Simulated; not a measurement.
# What other settings do to the phonons of CmAs (Fm-3m)

Which inputs matter for the phonons of CmAs (Fm-3m), and which break the run?

Method: DFT PBEsol, scalar-relativistic, plane waves, PAW.

In doubt: an open 5f shell, unless half filled, can sit in one of many states, so energies may not be the lowest and differences between runs may mislead.

## (1) The starting structure

It takes space group Fm-3m (No. 225, cubic). The conventional cell has a = 5.901 Å, b = 5.901 Å, c = 5.901 Å, α = 90.00°, β = 90.00°, γ = 90.00°. Nearest to Cm lie 6 As at 2.95 Å. Nearest to As lie 6 Cm at 2.95 Å. Farther neighbours are not listed.

## (2) Modes at Γ

The zone centre comes first: it holds the modes that light can see, as far as symmetry allows. No field response is asked, since the mesh shows no gap.

The input, input.yaml:

```yaml
crystal:
  lattice:
    - [0.0, 2.9505, 2.9505]
    - [2.9505, 0.0, 2.9505]
    - [2.9505, 2.9505, 0.0]
  atoms:
    - { symbol: Cm, position: [0.5, 0.5, 0.5], spin: 7.36 }
    - { symbol: As, position: [0.0, 0.0, 0.0] }
kpoints:
  mp_grid: { grid: [12, 12, 12] }
hamiltonian:
  xc: pbesol
scf:
  occupations: { method: gaussian, width: 0.15 }
output:
  eigenvalues: true
  populations: true
magnetization:
  spin_polarized: true
phonons:
  method: dfpt
```

Command:

```bash
dft run input.yaml --threads 4 --pin off --max-ram 16384MiB --backend cpu --events-out ev --progress --plain --runs-dir out
```

Numbers of over 12 decimals in the logs are rounded to 6 here.

Log:

```text
Cm: projections on atomic orbitals take those of the free atom [Xe 4f14 5d10] 5f7 6s2 6p6 6d1 7s2, of charge +0.00 (hamiltonian.pseudopotentials.projection_atoms); the dataset's partial waves leave at most 1.5e-4 of an orbital's norm unspanned inside its sphere
Engine: dft, aarch64-unknown-linux-gnu
Pseudopotentials: kind: paw
Pseudopotential: Cm, paw, valence charge 18, recommended cutoff 420 eV (normal), Cm.paw
Pseudopotential: As, paw, valence charge 15, recommended cutoff 420 eV (normal), As.paw
Functional definition: PBEsol
  exchange = pbesol_x
  correlation = pbesol_c
Crystal: 2 atoms, lattice volume = 51.371 Å³
Basis set: ecut = 420 eV, 965 PW (Γ), exchange–correlation on 60×60×60 points (8 copies of the dense FFT grid, shifted against one another)
Bands: 25, of which v1, the nominal top of the filled ones, is band 17 counted from 1 (16 counted from 0)
Symmetry: 48 space group operations
Space group: Fm-3m (ITA 225), of the structure as read, at distance tolerance 3.7e-5 Å
Magnetic group: BNS 225.116 (UNI 1618), of the structure as read, at distance tolerance 3.7e-5 Å
k-points: 72 of 1728
Non-local potential: Cm, projectors of the file, l = 0: 3, l = 1: 2, l = 2: 2, l = 3: 3
Non-local potential: As, projectors of the file, l = 0: 2, l = 1: 2, l = 2: 3, l = 3: 1
PAW form: soft (Blöchl's): semilocal exchange-correlation on the pseudo side does not see the compensation charge
PAW frozen core: Cm, regenerated for the run's functional, and the local potential with it (the file was generated under x = pbe(κ = 0.804, μ = 0.219515), c = pbe(β = 0.066725))
PAW frozen core: As, regenerated for the run's functional, and the local potential with it (the file was generated under x = pbe(κ = 0.804, μ = 0.219515), c = pbe(β = 0.066725))
PAW one-centre angular grid: Cm, 590 points (default); XC on 64 Gauss nodes
PAW one-centre angular grid: As, 590 points (default); XC on 64 Gauss nodes
Initial density: superposition of atomic densities (chi_scale 0.1, normalization cell, long waves kept (reshape's long-wave potential 0.00 eV rms))
Starting moments: Σ|m| = 7.36 μB on 1 of 2 sites
Initial wavefunctions: pseudopotential atomic-orbital guess
Functional: x = pbesol(κ = 0.804, μ = 0.123457), c = pbesol(β = 0.046)
SCF 1 converged in 12 iterations: F = -20809.462754 eV  dr2 = 1.12e-9
  greatest PAW one-centre occupation: 0.999 electrons in one spin orbital (limit 2), on the As atom at site 1 (counted from 0), in its partial waves of l = 2
a single point of the input's cell can leave the moments in the input for a lower state (scf.lower_state_search): this run first made a single point of its cell. This run's own SCFs start from the density of the state that the single point found, with the moments in the input. The single point stayed on the moments in the input.
k-points: 163 of 1728 (irreducible under 8 space group operations, time reversal used)
Initial density: read from a saved state, or passed on in memory by an earlier SCF of this step, an earlier step, the calling program or the single point that the run made first
Stability of the state it starts from, as read at its close in the collinear treatment: not read negative (Ritz values of 1 − χ₀K, real part plus size of imaginary part, from 1.0 to 1.1, by its mixing steps under the symmetry group of the SCF that read it); its run was given moments
Starting moments: Σ|m| = 7.36 μB on 1 of 2 sites; this step starts from the density that it was given
iter 1 solved again at ethr=4.65e-8 eV; its pass at ethr=3.10e-3 eV (dr2=1.53e-5 eV) is discarded
SCF iter   1: F=—  HF=-20809.462754 eV  |F-HF|=—  |Δ(HF+E_count)|=         —  Δρ=6.28e-7 (↑6.28e-7 ↓6.00e-7)  dr2=9.43e-10  dr2_m=5.03e-11  M=6.959 μB ∫|m|=7.131 μB  β_m=0.65  ethr=4.65e-8  ⟨swp⟩=3.1  Hψ=53800  notcnv=0
eigensolver tolerance schedule: the retry pair's looser diagonalisation over-reported the residual by 16251.16 of it (diagonalisation noise at 0.32 of the residual, at the tolerance the schedule requests for it); recorded, not acted on — ethr = c·dr2/N_el stays at c = 1.0e-1
preconditioner: auto → Kerker (q_TF=auto, 2.534 Å⁻¹)  [metal: Δε(μ)=0.031 eV  Ē_g=11.296 eV  σ=0.150 eV  W_gap=0.11  n_scr=14 (ndim 8)  ℏωp=23.7 eV  f_vac=0.000  D(μ)=0.38/eV (n_scr^D=0)]
spin=Collinear: Kerker preconditioning applied to the charge; magnetization (m = ρ↑ − ρ↓) channel mixes plain (no charge-response kernel on spin).
SCF iter   2: F=—  HF=-20809.462754 eV  |F-HF|=—  |Δ(HF+E_count)|=   2.25e-7  Δρ=3.87e-7 (↑2.52e-7 ↓3.87e-7)  dr2=2.50e-10  dr2_m=6.75e-12  M=6.959 μB ∫|m|=7.131 μB  β_m=0.47  ethr=2.86e-12  ⟨swp⟩=3.1  Hψ=17605  notcnv=0
SCF iter   3: F=—  HF=-20809.462754 eV  |F-HF|=—  |Δ(HF+E_count)|=  6.91e-11  Δρ=2.76e-7 (↑2.04e-7 ↓2.76e-7)  dr2=1.62e-10  dr2_m=2.15e-12  M=6.959 μB ∫|m|=7.131 μB  β_m=0.72  ethr=1.00e-12  ⟨swp⟩=2.0  Hψ=9780  notcnv=0
SCF iter   4: F=—  HF=-20809.462754 eV  |F-HF|=—  |Δ(HF+E_count)|=  3.64e-12  Δρ=1.00e-7 (↑7.66e-8 ↓1.00e-7)  dr2=1.02e-11  dr2_m=1.32e-12  M=6.959 μB ∫|m|=7.131 μB  β_m=0.70  ethr=1.00e-12  ⟨swp⟩=2.1  Hψ=9661  notcnv=0
SCF iter   5: F=-20809.462754 eV  HF=-20809.462754 eV  |F-HF|=3.64e-12  |Δ(HF+E_count)|=    0.00e0  Δρ=7.60e-8 (↑3.80e-8 ↓7.60e-8)  dr2=3.12e-12  dr2_m=6.49e-13  M=6.959 μB ∫|m|=7.131 μB  ethr=1.00e-12  ⟨swp⟩=3.6  Hψ=28457  notcnv=0
SCF 2 converged in 5 iterations: F = -20809.462754 eV  dr2 = 3.12e-12
DFPT response loops at Γ: preconditioner auto → Kerker (q_TF=auto, 2.534 Å⁻¹) (partly filled bands, converged f_vac=0.000); β = 1.00, the filter's whole step (`scf.mixing.beta` (0.30) is not read by the response loops under this deck's `scf.mixing.preconditioner`; to damp them name `kerker` or `kerker_dos`, under which they read `scf.mixing.beta`, and type it under 1.00, their step now; both keys bind the ground state too); Broyden in place of MSR1
SCF converged after 5 iterations
Magnetization: 6.9590 μB (19.9795 up, 13.0205 down)
Absolute magnetization: 7.1277 μB (∫|ρ↑−ρ↓|, with the PAW one-centre terms)
Spin contamination: 0.0420 ħ² per cell (⟨S²⟩ above its minimum at these occupations)
Per-site moments (μB) at R_I (Å): [(6.688880, 1.217081), (-0.080632, 1.217081)]
Free energy (F): -20809.462754 eV
Harris-Foulkes:  -20809.462754 eV  (|F-HF|=3.64e-12)
Internal energy: -20809.458515 eV  (E = F + TS)
E sigma→0 (E₀):  -20809.460635 eV
Entropy (-TS):   -0.004239 eV (-2.120 meV/atom)
Fermi energy:    12.955961 eV
--- Per-component energies (eV) ---
  E_band       = -192.046741
  E_kinetic    = 461.388738
  E_local      = -3440.651265  (includes V_loc(G=0)·N_el)
  E_nonlocal   = 115.130434
  E_hartree    = 1596.468757
  E_xc         = -254.434204
  E_vxc        = -272.255908  (∫ρ·V_xc dr)
  E_paw        = -15499.496900  (= ΣΔE_a)
  E_vpaw       = -248.596326  (= ΣTr[D̂ρ^β])
  E_aug_tail   = 0.000009  (compensation charges beyond the density's cutoff)
  E_ewald      = -3789.082151
  E_core_change = 1.218067  (= ΣΔE_core)
  E_smearing   = -0.004239  (= −TS)
  E_closure    = -0.000000  (closes the sum)
  Σ components = -20809.462754   (vs F -20809.462754, Δ=0.00e0)
--- Band table (eV; the first three rows and the last of 326) ---
  k-point 0 ↑: bands = [... 13 lower, 10.0891, 10.3158, 10.3158, 10.3158, 13.9927, 13.9927, 13.9927, 14.0658, ... 4 higher]
  k-point 1 ↑: bands = [... 13 lower, 10.0949, 10.3013, 10.3013, 10.3164, 12.9807, 13.3331, 13.3331, 14.2389, ... 4 higher]
  k-point 2 ↑: bands = [... 13 lower, 10.1111, 10.2649, 10.2649, 10.3178, 11.8642, 12.5068, 12.5068, 14.5779, ... 4 higher]
  k-point 162 ↓: bands = [... 13 lower, 13.7102, 13.7102, 13.9518, 13.9518, 14.0465, 14.0965, 14.2574, 16.7965, ... 4 higher]
--- Phonons (Γ-DFPT): 2 representative perturbations + reference, on 163 of 1728 k-points (Σ response iterations 6) ---
  k mesh reduced under 8 symmetry operations, with k and −k counted as one. Each operation leaves every solved perturbation unchanged. A smaller set is not used because it would not reduce the number of displacements times k-points to solve
  ASR residual: 1.223e-4 → 0.000e0 eV/Å²; symmetrization residual: 5.365e-6 eV/Å²
  ASR residual per site (eV/Å²): 1.22e-4 4.66e-5
  Γ frequencies (cm⁻¹): 0.00 0.00 0.00 141.65 141.65 141.65
  non-analytic LO–TO correction: not included (Born effective charges unavailable; polar crystals: no LO–TO splitting at Γ)
--- Löwdin populations: 2 sites ---
  site symbol       q [e]    m [muB]
     0     Cm     17.7583     7.0970
     1     As     15.2079    -0.1462
  spilling = 0.001023 (of n_electrons = 33.000000)
```

Wall time 29 s (4 threads of Arm Neoverse V2, shared host); peak memory 1.3 GiB.

The column dr2 measures how far the density is from self-consistency, as an energy; F and HF (Harris–Foulkes) agree once it is small.

Numbers from this step:

| Item | Value |
| --- | --- |
| magnetization | 6.959 μB |
| absolute magnetization | 7.128 μB |
| site moments | 6.689, -0.08063 μB |
| volume per atom | 25.69 Å³ |
| gap on the k-mesh | 0 eV |
| sum-rule residual before enforcement | 1.22e-4 eV/Å² |
| point group | m-3m |
| highest optical mode at the zone centre (no LO-TO term) | 141.7 cm⁻¹ |
| lowest optical zone-centre mode | 141.7 cm⁻¹ |

Patterns of degenerate modes are one choice out of their space. The modes at Γ (shares of kinetic energy by element, %):

```tsv
mode	frequency (cm⁻¹)	symmetry	Cm %	As %
1	0.0	acoustic	77	23
2	0.0	acoustic	77	23
3	0.0	acoustic	77	23
4	141.7	T1u	23	77
5	141.7	T1u	23	77
6	141.7	T1u	23	77
```

Displacements in mode 6 (141.7 cm⁻¹), the largest set to 1:
```
Cm1  0.00  0.00 -0.30
As2  0.00  0.00  1.00
```

Before it was imposed, the acoustic sum rule was missed by 1.2e-4 eV/Å². Small misses are needed for a sound result but don't prove that mesh and cutoff are converged. The lowest optical mode is real, 142 cm⁻¹.

## (3) Response at finite wavevector

Stability and thermal properties need the whole zone. Linear response on a 4×4×4 q mesh gives force constants as far as a supercell of that size would.

input.yaml: that of step 2 with these lines changed.

```diff
@@ -21 +21,8 @@
   method: dfpt
+  qmesh: [4, 4, 4]
+  temperatures: { t_max: 400, t_step: 50 }
+  qpath:
+    path:
+      - [[0.0, 0.0, 0.0], [0.5, 0.0, 0.5], [0.625, 0.25, 0.625]]
+      - [[0.375, 0.375, 0.75], [0.0, 0.0, 0.0], [0.5, 0.5, 0.5], [0.5, 0.25, 0.75], [0.5, 0.0, 0.5]]
+    npoints: 10
```

Log:

```text
[...]
Crystal: 2 atoms, lattice volume = 51.371 Å³
Basis set: ecut = 420 eV, 965 PW (Γ), exchange–correlation on 60×60×60 points (8 copies of the dense FFT grid, shifted against one another)
Bands: 25, of which v1, the nominal top of the filled ones, is band 17 counted from 1 (16 counted from 0)
Symmetry: 48 space group operations
[...]
k-points: 72 of 1728
[...]
Starting moments: Σ|m| = 7.36 μB on 1 of 2 sites
[...]
SCF 1 converged in 12 iterations: F = -20809.462754 eV  dr2 = 1.12e-9
[...]
SCF iter   6: F=-20809.462754 eV  HF=-20809.462754 eV  |F-HF|=3.64e-12  |Δ(HF+E_count)|=  7.28e-12  Δρ=1.47e-8 (↑1.11e-8 ↓1.47e-8)  dr2=2.62e-13  dr2_m=5.17e-15  M=6.959 μB ∫|m|=7.131 μB  ethr=1.00e-12  ⟨swp⟩=3.0  Hψ=12438  notcnv=0
SCF 2 converged in 6 iterations: F = -20809.462754 eV  dr2 = 2.62e-13
[...]
SCF iter   3: F=-20809.462754 eV  HF=-20809.462754 eV  |F-HF|=3.64e-12  |Δ(HF+E_count)|=  3.64e-12  Δρ=1.11e-7 (↑2.96e-8 ↓1.11e-7)  dr2=2.11e-12  dr2_m=1.78e-12  M=6.959 μB ∫|m|=7.131 μB  ethr=1.00e-12  ⟨swp⟩=1.8  Hψ=8200  notcnv=0
SCF 3 converged in 3 iterations: F = -20809.462754 eV  dr2 = 2.11e-12
phonons: the bands overlap, so this run is a metal and interpolates without the dipole-dipole term. If the crystal is really an insulator or semiconductor, its LO-TO splitting is missing
NSCF: frozen V_eff on 72 k-points
[...]
DFPT response loops at q = (0, 0, 0) (fractional): preconditioner auto → Kerker (q_TF=auto, 2.534 Å⁻¹) (partly filled bands, converged f_vac=0.000); β = 1.00, the filter's whole step (`scf.mixing.beta` (0.30) is not read by the response loops under this deck's `scf.mixing.preconditioner`; to damp them name `kerker` or `kerker_dos`, under which they read `scf.mixing.beta`, and type it under 1.00, their step now; both keys bind the ground state too); Broyden in place of MSR1
[...]
SCF converged after 6 iterations
Magnetization: 6.9590 μB (19.9795 up, 13.0205 down)
Absolute magnetization: 7.1277 μB (∫|ρ↑−ρ↓|, with the PAW one-centre terms)
[...]
Per-site moments (μB) at R_I (Å): [(6.688880, 1.217081), (-0.080632, 1.217081)]
Free energy (F): -20809.462754 eV
[...]
Internal energy: -20809.458515 eV  (E = F + TS)
E sigma→0 (E₀):  -20809.460635 eV
Entropy (-TS):   -0.004239 eV (-2.120 meV/atom)
Fermi energy:    12.955961 eV
[...]
--- Band table (eV; the first three rows and the last of 144) ---
  k-point 0 ↑: bands = [... 13 lower, 10.0891, 10.3158, 10.3158, 10.3158, 13.9927, 13.9927, 13.9927, 14.0658, ... 4 higher]
  k-point 1 ↑: bands = [... 13 lower, 10.0949, 10.3013, 10.3013, 10.3164, 12.9807, 13.3331, 13.3331, 14.2389, ... 4 higher]
  k-point 2 ↑: bands = [... 13 lower, 10.1111, 10.2649, 10.2649, 10.3178, 11.8642, 12.5068, 12.5068, 14.5779, ... 4 higher]
  k-point 71 ↓: bands = [... 13 lower, 13.7102, 13.7102, 13.9518, 13.9518, 14.0465, 14.0965, 14.2574, 16.7965, ... 4 higher]
--- Phonons (Γ-DFPT): 2 representative perturbations + reference (Σ response iterations 6) ---
  ASR residual: 2.442e-5 → 0.000e0 eV/Å²; symmetrization residual: 5.210e-6 eV/Å²
  ASR residual per site (eV/Å²): 2.44e-5 5.81e-6
  Γ frequencies (cm⁻¹): 0.00 0.00 0.00 141.65 141.65 141.65
--- Phonons (arbitrary-q DFPT): 8 irreducible q on the 4×4×4 mesh ---
  q = [0.0000, 0.0000, 0.0000] (star 1, of the zone-centre solve; hermiticity 2.46e-6, symmetrization 2.88e-11): -0.00 -0.00 -0.00 141.65 141.65 141.65
  q = [0.0000, 0.0000, 0.2500] (star 8, 2 solved perturbations on 936 of 1728 k-point pairs; hermiticity 9.23e-7, symmetrization 2.43e-12): 52.39 52.39 74.62 143.52 143.52 170.27
[...]
q = [0.0000, 0.2500, 0.2500] (star 6, 4 solved perturbations in 1608 linear systems a pass and spin channel, the states on 510 of 1728 k-point pairs; hermiticity 6.09e-7, symmetrization 1.25e-12): 42.11 42.11 85.99 146.45 146.45 160.67
[...]
sum rule: each row above includes the acoustic sum rule's correction from the zone centre's row sums; it moved no ω² by more than (0.16 cm⁻¹)²
  mesh force constants: q→R imaginary residual 3.52e-18; ASR residual 2.442e-5 → 0.000e0 eV/Å²; symmetrization residual 4.441e-15 eV/Å²
  interpolated dispersion: 62 rows × 6 modes
  density of states and harmonic sums: on the 20×20×20 q-mesh, interpolated from the force constants of a 4×4×4 supercell (no non-analytic term)
  largest difference from the sums on the solved wave vectors: F 4.24e-3 eV, S 1.46e-5 and C_V 4.01e-6 eV/K
  zero-point energy: 0.042123 eV/cell   skipped modes (ω ≤ 0): 3   left out of the sums: 6.25e-5 of the cell's modes: C_V's classical limit lies that fraction below 3 k_B per atom; for a crystal, a wire or a layer, F and S can be off by more, and a phonons.interpolated_qmesh denser along its periods is the remedy for the sampling
--- Löwdin populations: 2 sites ---
  site symbol       q [e]    m [muB]
     0     Cm     17.7583     7.0970
     1     As     15.2079    -0.1462
  spilling = 0.001023 (of n_electrons = 33.000000)
```

Elapsed: 15 min, on 4 threads; peak memory 7.8 GiB; 57 min of CPU time.

This step gave:

| Property | Result |
| --- | --- |
| sum-rule residual before enforcement | 2.44e-5 eV/Å² |
| lowest frequency on the path | 0 cm⁻¹ |
| highest frequency on the path or at a solved wavevector | 174.2 cm⁻¹ |
| mean frequency | 113.2 cm⁻¹ |
| Debye temperature (second moment) | 224 K |
| logarithmic mean frequency | 104.1 cm⁻¹ |
| lowest mode on the q mesh (acoustic modes at Γ apart) | 42.11 cm⁻¹ |
| zero-point energy per atom | 21.06 meV |
| heat capacity at 300 K | 24.26 J/(mol atoms K) |
| vibrational entropy at 300 K | 42.60 J/(mol atoms K) |
| edges of the widest gap between branches, on path and mesh | 117.3, 141.6 cm⁻¹ |

Frequencies (cm⁻¹) solved at each irreducible wavevector; negative means imaginary. Frequencies by wavevector, by row:

```tsv
q in reciprocal lattice units	star	mode 1	mode 2	mode 3	mode 4	mode 5	mode 6
0 0 0	1	0	0	0	141.7	141.7	141.7
0 0 0.25	8	52.4	52.4	74.6	143.5	143.5	170.3
0 0 -0.5	4	74	74	117.3	144.8	144.8	169.3
0 0.25 0.25	6	42.1	42.1	86	146.4	146.4	160.7
0 0.25 -0.5	24	69	75.4	94	144.8	151.7	162.9
0 0.25 -0.25	12	58.5	74.3	102.7	145.7	154.1	164.9
0 -0.5 -0.5	3	60.7	60.7	78.5	144.7	144.7	156.5
0.25 -0.5 -0.25	6	71.2	71.2	91.8	154.6	154.6	155.3
```

Symmetry leaves 8 wavevectors to solve. The lowest mode among them, the acoustic zeros apart, lies at q = (0, 0.25, 0.25) and is real, 42.1 cm⁻¹.

(Continued in part 2 of 2.)

[Logs are printed without paths, hosts, clocks, repeated set-up lines and the standing remarks that a program may print on its own settings, such as how far it seeks lower states.]

[Hosts, paths, dates, database ids (printed as entryN), source tags and the programs' standing remarks are cut or masked in the printed files.]
